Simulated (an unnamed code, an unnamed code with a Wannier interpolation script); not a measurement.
# From a coarse GW mesh to bands everywhere: CaMg2Bi2 (P-3m1), part 2 of 2

Wanted: quasiparticle gap and band widths of CaMg2Bi2 (P-3m1) over the whole zone.

unnamed code; LDA, Wannier functions and G0W0, plane waves, PAW. Known limits of the many-body steps: not at the basis limit; mesh may overstate the screening; no spin-orbit coupling; coarse k mesh.

So far. Step 2 (LDA bands): The gap is direct, at Γ. Step 3 (Wannier functions (Bi:6p Mg:3s) on 12×12×4): Near the gap the model misses directly solved bands by 3.6 meV r.m.s. and by 30 meV at most in the window tested. This tests the starting bands, not the corrections carried with them.

### 4. G0W0 at every point of the mesh: 6×6×2 mesh, 559 empty bands, screening to 140 eV

G0W0 replaces the xc potential by the self-energy, built once from these orbitals. Only a window of levels is corrected, while the sums run over the empty bands that the input names.

This step: G0W0 on LDA, plane waves, PAW.

input.yaml reads:

```yaml
crystal:
  lattice:
    - [4.73, 0.0, 0.0]
    - [-2.365, 4.0963001599, 0.0]
    - [0.0, 0.0, 7.68]
  atoms:
    - { symbol: Ca, position: [0.0, 0.0, 0.0] }
    - { symbol: Mg, position: [0.3333333333, 0.6666666667, 0.6299] }
    - { symbol: Mg, position: [0.6666666667, 0.3333333333, 0.3701] }
    - { symbol: Bi, position: [0.3333333333, 0.6666666667, 0.2422] }
    - { symbol: Bi, position: [0.6666666667, 0.3333333333, 0.7578] }
kpoints:
  mp_grid: { grid: [6, 6, 2] }
hamiltonian:
  xc: lda
scf:
  occupations: { method: fixed }
gw:
  n_empty_bands: 559
  ecut_chi: 140.0
  qp_bands: [v6, c2]
  screening: { model: contour_deformation }
```

The run is started by

```sh
> dft run input.yaml --threads 4 --pin off --max-ram 18432MiB --backend cpu --events-out ev --progress --plain --runs-dir out
```

Numbers of over 12 decimals in the logs are rounded to 6 here.

The program printed:

```text
[...]
Crystal: 5 atoms, lattice volume = 148.804 Å³
Basis set: ecut = 420 eV, 2875 PW (Γ)
Bands: 36, of which v1, the nominal top of the filled ones, is band 30 counted from 1 (29 counted from 0)
Symmetry: 12 space group operations
[...]
k-points: 14 of 72
[...]
SCF iter   1: F=—  HF=-29750.584017 eV  |F-HF|=—  |Δ(HF+E_count)|=         —  Δρ=4.82e-3  dr2=1.84e-2  ethr=1.77e-3  ⟨swp⟩=5.3  Hψ=1783  notcnv=0  defer=51
[...]
SCF iter   7: F=-29750.575336 eV  HF=-29750.575336 eV  |F-HF|=2.01e-8  |Δ(HF+E_count)|=   2.31e-8  Δρ=3.15e-6  dr2=3.74e-8  ethr=1.67e-10  ⟨swp⟩=13.6  Hψ=2626  notcnv=0
SCF 1 converged in 7 iterations: F = -29750.575336 eV  dr2 = 3.74e-8
[...]
G₀W₀ screening: q 1/14
[... further progress lines ...]
SCF converged after 7 iterations
Free energy (F): -29750.575336 eV
[...]
Internal energy: -29750.575336 eV  (E = F + TS)
E sigma→0 (E₀):  -29750.575336 eV
Fermi energy:    7.442882 eV
[...]
--- Band table (eV; the first three rows and the last of 14) ---
  k-point 0: bands = [... 26 lower, 6.2359, 7.3392, 7.3392, 7.4429, 7.9110, 8.3174, 9.4996, 9.7151, ... 2 higher]
  k-point 1: bands = [... 26 lower, 6.5403, 6.5403, 6.8401, 6.8401, 8.4205, 9.0724, 9.5872, 9.5872, ... 2 higher]
  k-point 2: bands = [... 26 lower, 5.7152, 6.0710, 6.9714, 7.0755, 8.9229, 8.9814, 9.7508, 10.0270, ... 2 higher]
  k-point 13: bands = [... 26 lower, 4.5515, 4.6347, 6.1718, 6.1718, 9.0800, 9.0800, 10.1490, 10.4932, ... 2 higher]
--- G₀W₀: contour deformation, 8 samples at zero and on the imaginary axis and 1 off it, 72 q-points, 559 empty bands' worth ---
  eigenvalues of the whole cell's RPA ε∞ on this k-mesh (on a slab, of 1 + 4πα/V) = 31.7994, 31.7994, 48.3291; static W/v taken at q = 0 is 0.024095
  bands read: the sum over 589 bands ends inside a degenerate multiplet in 2 slots, whose members it reads at an even weight; the widest, k=12: bands 589 to 590 (counted from 1) at 1/2 each
  `?` marks the rows in doubt; gw_qp.tsv's column doubts and the gw_qp event give each row's grounds
    ik  band        ε_KS         Σx   Σc(E_QP)       V_xc       Z   E_QP_lin       E_QP  E_QP is
     0    25      3.1232   -13.4206     2.7050   -10.4057  0.6481     2.8088     2.8133  root
     0    26      6.2359   -13.5507     0.8636   -12.4108  0.7216     5.9539     5.9596  root
     0    27      6.2359   -13.5507     0.8636   -12.4108  0.7216     5.9539     5.9596  root
     0    28      7.3392   -13.8942     0.4902   -13.0725  0.7387     6.9990     7.0078  root
     0    29      7.3392   -13.8942     0.4902   -13.0725  0.7387     6.9990     7.0078  root
     0    30      7.4429   -13.9422     0.5261   -13.0930  0.7371     7.1116     7.1198  root
     0    31      7.9110    -8.5123    -3.4257   -12.1558  0.7487     8.1319     8.1288  root
     0    32      8.3174    -7.3238    -3.4853   -10.9744  0.7426     8.4844     8.4827  root
     1    25      4.1562   -13.7252     1.8527   -11.5408  0.6785     3.8156     3.8245  root
     1    26      4.9479   -12.9327     1.4477   -11.1671  0.6914     4.6207     4.6300  root
     1    27      6.5403   -13.5046     0.6621   -12.6200  0.7254     6.3144     6.3178  root
     1    28      6.5403   -13.5046     0.6621   -12.6200  0.7254     6.3144     6.3178  root
     1    29      6.8401   -13.7282     0.7132   -12.6602  0.7326     6.4746     6.4855  root
     1    30      6.8401   -13.7282     0.7132   -12.6602  0.7326     6.4746     6.4855  root
[...]
8    32      9.6563    -6.8529    -4.6171   -11.9446  0.7113    10.1588    10.1310  root ?
[...]
12    32     10.1172    -8.1819    -5.0090   -14.1904  0.6985    10.9906    11.1168  root ?
[...]
13    28      4.6347   -13.0481     1.7547   -10.9353  0.6811     4.2634     4.2767  root
    13    29      6.1718   -13.5830     0.9749   -12.3071  0.7186     5.8637     5.8708  root
    13    30      6.1718   -13.5830     0.9749   -12.3071  0.7186     5.8637     5.8708  root
    13    31      9.0800    -6.2497    -4.1872   -10.7645  0.7260     9.4169     9.4076  root
    13    32      9.0800    -6.2497    -4.1872   -10.7645  0.7260     9.4169     9.4076  root
```

Elapsed: 14 min, on 4 threads of Arm Neoverse V2, shared host; peak memory 2.6 GiB; 56 min of CPU time.

This step gave:

```yaml
bands_summed: 589
rpa_eps_infinity_on_this_mesh_eigenvalues: 31.80, 31.80, 48.33
plane_waves_in_the_screening_matrix: 573
q_points_in_the_mesh: 72
g0w0_gap_on_the_mesh: 1.009 eV
k_of_the_valence_top: 0, 0, 0
k_of_the_conduction_bottom: 0, 0, 0
starting_gap_on_the_mesh: 0.4682 eV
z_at_the_valence_top: 0.7371
z_at_the_conduction_bottom: 0.7487
least_direct_g0w0_gap_on_the_computed_points: 1.009 eV
```

The gap on the mesh goes from 0.47 eV to 1.01 eV, a correction of +0.54 eV. Between the two edge states, bare exchange in place of the xc potential would open the gap by 4.49 eV, and correlation takes back 3.95 eV.

### 5. Interpolating the corrections

A script adds the corrections, carried to the Wannier functions and back, to the LDA levels, along the path and on a 13×13×9 mesh.

* G0W0 gap over the zone: 1.009 eV
* valence top at: Γ
* conduction bottom at: Γ
* starting gap over the zone: 0.4682 eV
* least direct G0W0 gap: 1.009 eV
* G0W0 gap on the mesh: 1.009 eV
* valence width, start: 4.320 eV
* valence width, G0W0: 4.307 eV
* gap by a rigid shift: 1.009 eV

Levels solved directly plus the interpolated quasiparticle correction. Limits: finite bands, cutoff and mesh; no spin-orbit coupling; coarse k mesh. Quasiparticle bands along the path, in eV, zero at the valence-band top of each set:

```tsv
point	band 27	band 28	band 29	band 30	band 31
Γ	-1.16	-0.11	-0.11	0.00	1.01
halfway	-2.41	-1.55	-0.72	-0.70	1.89
M	-2.70	-1.88	-1.87	-1.11	1.25
halfway	-2.66	-2.55	-1.90	-1.63	2.41
K	-3.45	-2.17	-2.17	-2.07	2.22
halfway	-2.83	-1.87	-1.16	-0.78	2.43
Γ	-1.16	-0.11	-0.11	0.00	1.01
halfway	-1.04	-1.04	-0.32	-0.32	1.45
A	-0.80	-0.80	-0.63	-0.63	1.61
halfway	-1.70	-1.58	-1.37	-0.97	1.98
L	-1.85	-1.79	-1.24	-1.18	1.75
halfway	-2.44	-2.28	-1.43	-1.14	2.05
H	-2.96	-2.84	-1.25	-1.25	2.31
halfway	-1.83	-1.56	-1.52	-1.42	2.50
A	-0.80	-0.80	-0.63	-0.63	1.61
jump to L	-1.85	-1.79	-1.24	-1.18	1.75
halfway	-2.34	-1.83	-1.43	-1.17	1.38
M	-2.70	-1.88	-1.87	-1.11	1.25
jump to H	-2.96	-2.84	-1.25	-1.25	2.31
halfway	-3.31	-2.37	-1.71	-1.71	2.71
K	-3.45	-2.17	-2.17	-2.07	2.22
```

The same for LDA:

```tsv
point	band 27	band 28	band 29	band 30	band 31
Γ	-1.21	-0.10	-0.10	0.00	0.47
M	-2.62	-1.90	-1.79	-1.17	0.66
K	-3.42	-2.12	-2.12	-1.99	1.54
Γ	-1.21	-0.10	-0.10	0.00	0.47
A	-0.90	-0.90	-0.60	-0.60	0.98
L	-1.85	-1.78	-1.18	-1.13	1.14
H	-2.89	-2.81	-1.27	-1.27	1.64
A	-0.90	-0.90	-0.60	-0.60	0.98
L	-1.85	-1.78	-1.18	-1.13	1.14
M	-2.62	-1.90	-1.79	-1.17	0.66
H	-2.89	-2.81	-1.27	-1.27	1.64
K	-3.42	-2.12	-2.12	-1.99	1.54
```

The first set of quasiparticle bands as a text plot (rows in eV):

```
    2.6 |          +   ++++                         ++        ++
    2.3 |           +++    +         +       +++++++  +      +  +
    2.0 |  ++               +       + +    ++          +
    1.7 | +  +    +               ++   ++++             ++
    1.4 |+    ++++           + +++                        +++
    1.1 |                     +
    0.8 |
    0.5 |
    0.2 |
   -0.1 |**                 ****
   -0.4 |****              **  ***
   -0.7 |   *             ** *    ****                ***
   -0.9 | *  ****               ********             ****
   -1.2 |***  *  **      *******    *** ************* *  *****
   -1.5 |  *** *       ***           ****   **   *****    **  *
   -1.8 | *   ******  *** ***    *    ******       *     ****  *
   -2.1 |  **     * ***  * *                *     **            *
   -2.4 |   *      ** ***         ***       **   **    ** *   **
   -2.7 |    *  ***       *          *       *****   **    ***
   -3.0 |     **   *   ****                   ***   *        *
   -3.3 |    *      * *  *        *****               ***     **
   -3.6 |    **************      *    **           ***     **  **
   -3.9 |   * **   *                   ***   *******      *  **
   -4.2 |***    ***        ******        *****           ****
         Γ      M    K        Γ   A       L    H       A|L M|H  K
```

Corrections by starting level (eV, on the run's own energy scale, so only their differences matter):

```tsv
start	correction
-4.32	−0.31
-3.90	−0.31
-3.56	−0.32
-3.35	−0.33
-2.78	−0.37
-2.16	−0.36
-1.79	−0.40
-1.53	−0.36
-1.39	−0.34
-1.19	−0.29
-0.90	−0.22
-0.37	−0.29
0.00	−0.32
0.47	+0.22
0.93	+0.30
1.53	+0.43
1.75	+0.56
2.22	+0.46
```

### 6. LDA+SOC bands, for comparison

The many-body steps leave out spin-orbit coupling, so its effect is taken from a two-component run, with twice the bands.

This step: DFT, LDA with spin-orbit coupling, plane waves, PAW.

input.yaml, the sections that differ from step 4:

```yaml
kpoints:
  mp_grid: { grid: [6, 6, 2] }
  band_path:
    path:
      - [[0.0, 0.0, 0.0], [0.5, 0.0, 0.0], [0.33333333, 0.33333333, 0.0], [0.0, 0.0, 0.0], [0.0, 0.0, 0.5], [0.5, 0.0, 0.5], [0.33333333, 0.33333333, 0.5], [0.0, 0.0, 0.5]]
      - [[0.5, 0.0, 0.5], [0.5, 0.0, 0.0]]
      - [[0.33333333, 0.33333333, 0.5], [0.33333333, 0.33333333, 0.0]]
    npoints: 10
scf:
  occupations: { method: fermi_dirac, width: 0.02 }
  n_extra_bands: 10
magnetization:
  noncollinear: true
  spin_orbit: true
output:
  eigenvalues: true
# crystal, hamiltonian: as in step 4
# gw: removed
```

The program printed:

```text
[...]
non-collinear run that drives no moment, with spin-orbit: no starting moment large enough to seed its density (crystal.atoms[].spin), no starting occupations that ask for one, no magnetisation constraint and no magnetic field, so the semilocal B_xc is pinned to zero
Crystal: 5 atoms, lattice volume = 148.804 Å³
Basis set: ecut = 420 eV, 2875 PW (Γ)
Bands: 70, of which v1, the nominal top of the filled ones, is band 60 counted from 1 (59 counted from 0)
Symmetry: 12 space group operations + 12 with time reversal
[...]
k-points: 14 of 72
Projection manifold: j_resolved (fully-relativistic pseudo-atomic orbitals)
[...]
SCF iter   1: F=—  HF=-29831.436402 eV  |F-HF|=—  |Δ(HF+E_count)|=         —  Δρ=3.60e-2  dr2=4.28e0  dr2_m=0.00e0 (ungated)  ethr=3.10e-3  |M|=0.00e0 ∫|m|=0.00e0 μB  |m|>n=0.0e0 m-floor=0.0e0 τ_xc=0.0e0  β_m=0.30  ⟨swp⟩=11.5  Hψ=2616  notcnv=0
[...]
spin=Noncollinear: Resta preconditioning applied to the charge; magnetization (m_x, m_y, m_z) channels mix plain (no charge-response kernel on spin).
SCF iter   2: F=—  HF=-29830.679232 eV  |F-HF|=—  |Δ(HF+E_count)|=   7.57e-1  Δρ=2.14e-2  dr2=1.18e0  dr2_m=0.00e0 (ungated)  ethr=3.10e-3  |M|=0.00e0 ∫|m|=0.00e0 μB  |m|>n=0.0e0 m-floor=0.0e0 τ_xc=0.0e0  β_m=0.46  ⟨swp⟩=3.1  Hψ=660  notcnv=0  defer=50
[...]
SCF iter   9: F=-29830.387408 eV  HF=-29830.387408 eV  |F-HF|=2.77e-8  |Δ(HF+E_count)|=   5.76e-8  Δρ=4.15e-6  dr2=3.87e-8  dr2_m=0.00e0 (ungated)  ethr=1.67e-10  |M|=0.00e0 ∫|m|=0.00e0 μB  |m|>n=0.0e0 m-floor=0.0e0 τ_xc=0.0e0  ⟨swp⟩=13.6  Hψ=1987  notcnv=0
SCF 1 converged in 9 iterations: F = -29830.387408 eV  dr2 = 3.87e-8
[...]
SCF converged after 9 iterations
Magnetization: |M| = 0.0000 μB,  M = (+0.0000, +0.0000, +0.0000) μB
Absolute magnetization: 0.0000 μB (∫|m|)
  site 0: m = (+0.0000, +0.0000, +0.0000) μB, |m| = 0.0000 μB  (R = 1.36 Å)
  site 1: m = (+0.0000, +0.0000, +0.0000) μB, |m| = 0.0000 μB  (R = 1.20 Å)
  site 2: m = (+0.0000, +0.0000, +0.0000) μB, |m| = 0.0000 μB  (R = 1.20 Å)
  site 3: m = (+0.0000, +0.0000, +0.0000) μB, |m| = 0.0000 μB  (R = 1.20 Å)
  site 4: m = (+0.0000, +0.0000, +0.0000) μB, |m| = 0.0000 μB  (R = 1.20 Å)
Free energy (F): -29830.387408 eV
[...]
Internal energy: -29830.386660 eV  (E = F + TS)
E sigma→0 (E₀):  -29830.387034 eV
Entropy (-TS):   -0.000748 eV (-0.150 meV/atom)
Fermi energy:    7.999859 eV
[...]
--- Band table (eV; the first three rows and the last of 14) ---
  k-point 0: bands = [... 56 lower, 7.9526, 7.9526, 7.9646, 7.9646, 8.0261, 8.0261, 8.3353, 8.3353, ... 6 higher]
  k-point 1: bands = [... 56 lower, 7.0096, 7.0096, 7.3588, 7.3588, 8.4311, 8.4311, 9.0962, 9.0962, ... 6 higher]
  k-point 2: bands = [... 56 lower, 6.6429, 6.6429, 7.5426, 7.5426, 8.9178, 8.9178, 9.0102, 9.0102, ... 6 higher]
  k-point 13: bands = [... 56 lower, 6.0089, 6.0089, 6.3269, 6.3269, 9.0583, 9.0583, 9.0704, 9.0704, ... 6 higher]
```

Run time: 40 s. Hardware: 4 threads; peak memory 1.4 GiB; 2.6 min of CPU time.

This step gave:

* filled bands: 60
* gap: 0.05891 eV
* valence top at: k = (0.050, 0.000, 0.000)
* conduction bottom at: Γ
* least direct gap: 0.06149 eV

The gap by band count is 0.06 eV. The coupling has all but closed it or inverted the bands, so the difference from LDA may be no measure of the shift.

### 7. HSE06 bands, for comparison

This step: DFT, HSE06, plane waves, PAW.

input.yaml: that of step 6 with these lines changed.

```diff
@@ -20,9 +20,6 @@
 hamiltonian:
-  xc: lda
+  xc: hse06
 scf:
-  occupations: { method: fermi_dirac, width: 0.02 }
-  n_extra_bands: 10
-magnetization:
-  noncollinear: true
-  spin_orbit: true
+  occupations: { method: fixed }
+  n_extra_bands: 5
 output:
```

The program printed:

```text
[...]
davidson cushion auto → on  (no smearing: the cushion is to keep the highest requested band from converging to the state above it; pin scf.eigensolver.cushion to override)
Crystal: 5 atoms, lattice volume = 148.804 Å³
Basis set: ecut = 420 eV, 2875 PW (Γ)
Bands: 35, of which v1, the nominal top of the filled ones, is band 30 counted from 1 (29 counted from 0)
Symmetry: 12 space group operations
[...]
k-points: 14 of 72
[...]
SCF iter   1: F=—  HF=-30460.305891 eV  |F-HF|=—  |Δ(HF+E_count)|=         —  Δρ=1.99e-3  dr2=1.21e-2  ethr=1.77e-3  ⟨swp⟩=14.1  Hψ=2507  notcnv=1
[...]
SCF iter   5: F=-30460.306045 eV  HF=-30460.306043 eV  |F-HF|=2.15e-6  |Δ(HF+E_count)|=   1.67e-5  Δρ=7.05e-5  dr2=5.08e-6  ethr=1.93e-7  ⟨swp⟩=3.9  Hψ=1198  notcnv=0
SCF 1 stopped early in 5 iterations: F = -30460.306045 eV  dr2 = 5.08e-6
[...]
Exchange kernel: α = 0.2500, screened, ω = 0.2079 Å⁻¹, Wigner–Seitz truncation, v(0) = 1041.4126 eV·Å³, q-mesh 6×6×2, nearest image of the exchange supercell L = 15.36 Å, pair-density grid 24×24×36, without the augmentation charges, whose exchange is taken in its separable form by FFT convolution over the k-point mesh (sized by the pseudopotential files, 30×30×54 at the most), smooth part of the exact exchange by density-matrix convolution
Frozen-core exchange: fock
SCF iter   1: F=—  HF=-30469.756134 eV  |F-HF|=—  |Δ(HF+E_count)|=         —  Δρ=3.96e-3  dr2=3.84e-2  ethr=8.47e-8  ⟨swp⟩=13.1  Hψ=3292  notcnv=0
[...]
SCF iter   7: F=-30469.756029 eV  HF=-30469.756038 eV  |F-HF|=9.44e-6  |Δ(HF+E_count)|=   4.15e-5  Δρ=4.44e-5  dr2=1.33e-5  ethr=8.47e-8  ⟨swp⟩=4.8  Hψ=1317  notcnv=0
SCF 2 stopped early in 7 iterations: F = -30469.756029 eV  dr2 = 1.33e-5
hybrid outer 1: dexx = +1.921e-2 eV, tail = 1.05e-4 eV
[...]
Frozen-core exchange: fock
SCF iter   1: F=—  HF=-30469.755804 eV  |F-HF|=—  |Δ(HF+E_count)|=         —  Δρ=4.41e-5  dr2=5.19e-6  ethr=8.79e-7  ⟨swp⟩=4.9  Hψ=1211  notcnv=0
[...]
SCF iter   4: F=-30469.755805 eV  HF=-30469.755805 eV  |F-HF|=1.50e-9  |Δ(HF+E_count)|=   3.96e-8  Δρ=1.78e-6  dr2=7.19e-9  ethr=2.75e-10  ⟨swp⟩=3.8  Hψ=1214  notcnv=0
SCF 3 converged in 4 iterations: F = -30469.755805 eV  dr2 = 7.19e-9
hybrid outer 2: dexx = +1.525e-6 eV, tail = 4.89e-8 eV, Δε = 5.86e-3 eV (about 1.93e-4 eV left of the loop's levels)
the search or the solves at the SCF's close seem to have found levels that the self-consistency loop had missed (the run counts 2). By its estimate they hold under 1e-12 electrons; where the run keeps them, the occupations were computed again with them
[...]
hybrid SCF converged: 2 outer / 11 inner (+5 warm-up), last move |dexx| = 1.52e-6 eV, tail = 4.89e-8 eV
Stability not checked: this state was not tested for a lower state beside it, because the functional holds exact exchange (a hybrid, or Hartree-Fock), whose exchange loop this test does not read (fock_operator; see scf.lower_state_search)
Free energy (F): -30469.755805 eV
Frozen-core exchange: fock
[...]
Internal energy: -30469.755805 eV  (E = F + TS)
E sigma→0 (E₀):  -30469.755805 eV
Fermi energy:    7.426575 eV
[...]
--- Band table (eV; the first three rows and the last of 14) ---
  k-point 0: bands = [... 26 lower, 6.1390, 7.3049, 7.3049, 7.4266, 8.5469, 8.8757, 10.3291, 10.5912, ... 1 higher]
  k-point 1: bands = [... 26 lower, 6.4974, 6.4974, 6.7591, 6.7591, 9.0787, 9.5996, 10.4085, 10.4085, ... 1 higher]
  k-point 2: bands = [... 26 lower, 5.6556, 5.9357, 6.9381, 7.0537, 9.5504, 9.6206, 10.5339, 10.9528, ... 1 higher]
  k-point 13: bands = [... 26 lower, 4.2331, 4.3548, 6.0619, 6.0619, 9.6723, 9.6723, 11.0188, 11.1416, ... 1 higher]
```

Wall time 10 min (4 threads); peak memory 3 GiB; 39 min of CPU time.

Numbers from this step:

```yaml
filled_bands: 30
gap: 1.120 eV
valence_top_at: Γ
conduction_bottom_at: Γ
least_direct_gap: 1.120 eV
```

The gap stands +0.65 eV against LDA.

Electronic bands along the path, in eV, zero at the top of the highest nominally filled band:

```tsv
point	band 27	band 28	band 29	band 30	band 31	band 32	band 33	band 34
Γ	-1.29	-0.12	-0.12	0.00	1.12	1.45	2.90	3.16
halfway	-2.58	-1.67	-0.78	-0.78	1.83	2.44	3.62	3.65
M	-2.92	-2.03	-2.00	-1.24	1.20	2.70	2.91	4.28
halfway	-2.85	-2.77	-2.04	-1.76	2.32	2.59	3.26	3.69
K	-3.75	-2.34	-2.34	-2.21	2.04	3.62	3.62	4.02
halfway	-3.03	-2.01	-1.27	-0.85	2.49	2.92	3.03	3.54
Γ	-1.29	-0.12	-0.12	0.00	1.12	1.45	2.90	3.16
halfway	-1.17	-1.17	-0.34	-0.34	1.53	2.04	3.08	3.08
A	-0.93	-0.93	-0.67	-0.67	1.65	2.17	2.98	2.98
halfway	-1.83	-1.67	-1.49	-1.05	1.94	2.63	2.99	3.38
L	-1.99	-1.93	-1.32	-1.25	1.68	1.76	2.16	2.69
halfway	-2.62	-2.45	-1.55	-1.23	2.04	2.16	3.09	3.21
H	-3.19	-3.07	-1.36	-1.36	2.25	2.25	3.59	3.71
halfway	-1.95	-1.68	-1.63	-1.53	2.50	2.64	3.10	3.58
A	-0.93	-0.93	-0.67	-0.67	1.65	2.17	2.98	2.98
jump to L	-1.99	-1.93	-1.32	-1.25	1.68	1.76	2.16	2.69
halfway	-2.53	-1.97	-1.53	-1.28	1.33	1.89	3.12	3.41
M	-2.92	-2.03	-2.00	-1.24	1.20	2.70	2.91	4.28
jump to H	-3.19	-3.07	-1.36	-1.36	2.25	2.25	3.59	3.71
halfway	-3.59	-2.54	-1.85	-1.85	2.59	2.88	2.88	4.10
K	-3.75	-2.34	-2.34	-2.21	2.04	3.62	3.62	4.02
```

### 8. Results

| Property | Result |
| --- | --- |
| LDA gap | 0.47 eV |
| G0W0 gap over the zone | 1.01 eV, direct |
| least direct G0W0 gap, in the model | 1.01 eV |
| GW settings | 6×6×2 mesh, 559 empty bands, screening to 140 eV |
| known limits | not at the basis limit; mesh may overstate the screening; no spin-orbit coupling; coarse k mesh |

The Wannier model follows the LDA bands to 4 meV r.m.s. near the gap. The G0W0 gap over the zone is 1.01 eV, direct, from Γ to Γ; on the mesh alone it is 1.01 eV, nearly the same. The valence width in the model goes from 4.32 eV to 4.31 eV. LDA+SOC gives a gap of 0.06 eV on the same path, a spin-orbit change of −0.41 eV that can't simply be added, since the bands may invert. HSE06 gives a gap of 1.12 eV on the same path. Bands and cutoff are finite, so the gap is not at the basis limit. The miss can reach some tenths of an eV and take either sign; the mesh is an error of its own. Above the frozen window of the model the interpolated levels need not meet the computed ones, even at points of the mesh. The 6×6×2 mesh is coarse for this cell (its supercell is 15 Å along the shortest edge). The RPA ε∞ on it, from the LDA start, is 31.80 and 48.33; such meshes misread the long-range screening, most where the gap is narrow. Where an edge is built on 6p states of lead, bismuth or thallium, scalar-relativistic gaps usually stand too wide, by a few tenths to over one eV. The RPA ε∞ on this mesh reaches over 25; with a narrow direct gap a coarse mesh can overstate it, and the correction is then too small.

[Paths, hosts, dates, memory and timing lines, banners, echoed tables and standing remarks are left out of the program output.]

[Logs are printed without paths, hosts, clocks, repeated set-up lines and the standing remarks that a program may print on its own settings, such as how far it seeks lower states.]

[Runs of the session that timed out or met a known fault of the program may be left out.]

[Hosts, paths, dates, database ids (printed as entryN), source tags and the programs' standing remarks are cut or masked in the printed files.]
